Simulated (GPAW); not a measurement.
SnBr2 (P-3m1), treated twice.

The structure is trigonal, space group P-3m1 (No. 164). The conventional cell has a = 4.330 Å, b = 4.330 Å, c = 6.560 Å, α = 90.00°, β = 90.00°, γ = 120.00°. Nearest to Sn lie 6 Br at 3.01 Å. Br has 3 Sn at 3.01 Å nearest. Farther neighbours and most contacts between anions are not listed.

```xyz
3
Lattice="4.3298 0.0000 0.0000 -2.1649 3.7497 0.0000 0.0000 0.0000 6.5599" Properties=species:S:1:pos:R:3 pbc="T T T"
Sn    0.0000    0.0000    3.2800
Br    2.1649    1.2499    1.6072
Br    0.0000    2.4998    4.9528
```

The cell and positions are those that the Materials Project relaxed with its own functionals (PBE, PBE+U or r2SCAN), kept fixed.

The first (GPAW, G0W0 on LDA, PAW, 3×3×2 mesh, 166 bands, screening to 78 eV, Godby-Needs plasmon pole) moved the gap on the mesh from 1.75 eV to 2.80 eV.

What gap does the second give (GPAW, one-shot HSE06 on LDA, PAW, 3×3×2 mesh, static)?

2.70 eV, that is −0.09 eV from the first. A hybrid holds a fixed share of exchange, and no screening is computed.

The 3×3×2 mesh is coarse for this cell, which bears on the long-range parts of exchange and screening.

Measured cost of this study's runs, whether or not they are used above (GPAW, SnBr2, 3 atoms, cutoff 450 eV), all on 4 MPI ranks of Arm Neoverse V1, shared host:

| run | level | k-mesh | bands | screening cutoff | frequencies | wall time |
| --- | --- | --- | --- | --- | --- | --- |
| SCF | LDA | 6×6×4 | – | – | – | 9.7 s |
| states at fixed density | LDA | 3×3×2 | 368 | – | – | 40 s |
| G0W0 | LDA | 3×3×2 | 166 | 78 eV | plasmon pole | 36 s |
| hybrid levels | HSE06 on LDA | 3×3×2 | – | – | – | 3.4 s |

Each time is that of one step. Some steps read the files of earlier runs, which need not all be listed here.

[Paths, hosts, dates, memory and timing lines, banners, echoed tables and standing remarks are left out of the program output.]

[Logs are printed without paths, hosts, clocks, repeated set-up lines and the standing remarks that a program may print on its own settings, such as how far it seeks lower states.]

[Runs of the session that timed out or met a known fault of the program may be left out.]

[Hosts, paths, dates, database ids (printed as entryN), source tags and the programs' standing remarks are cut or masked in the printed files.]
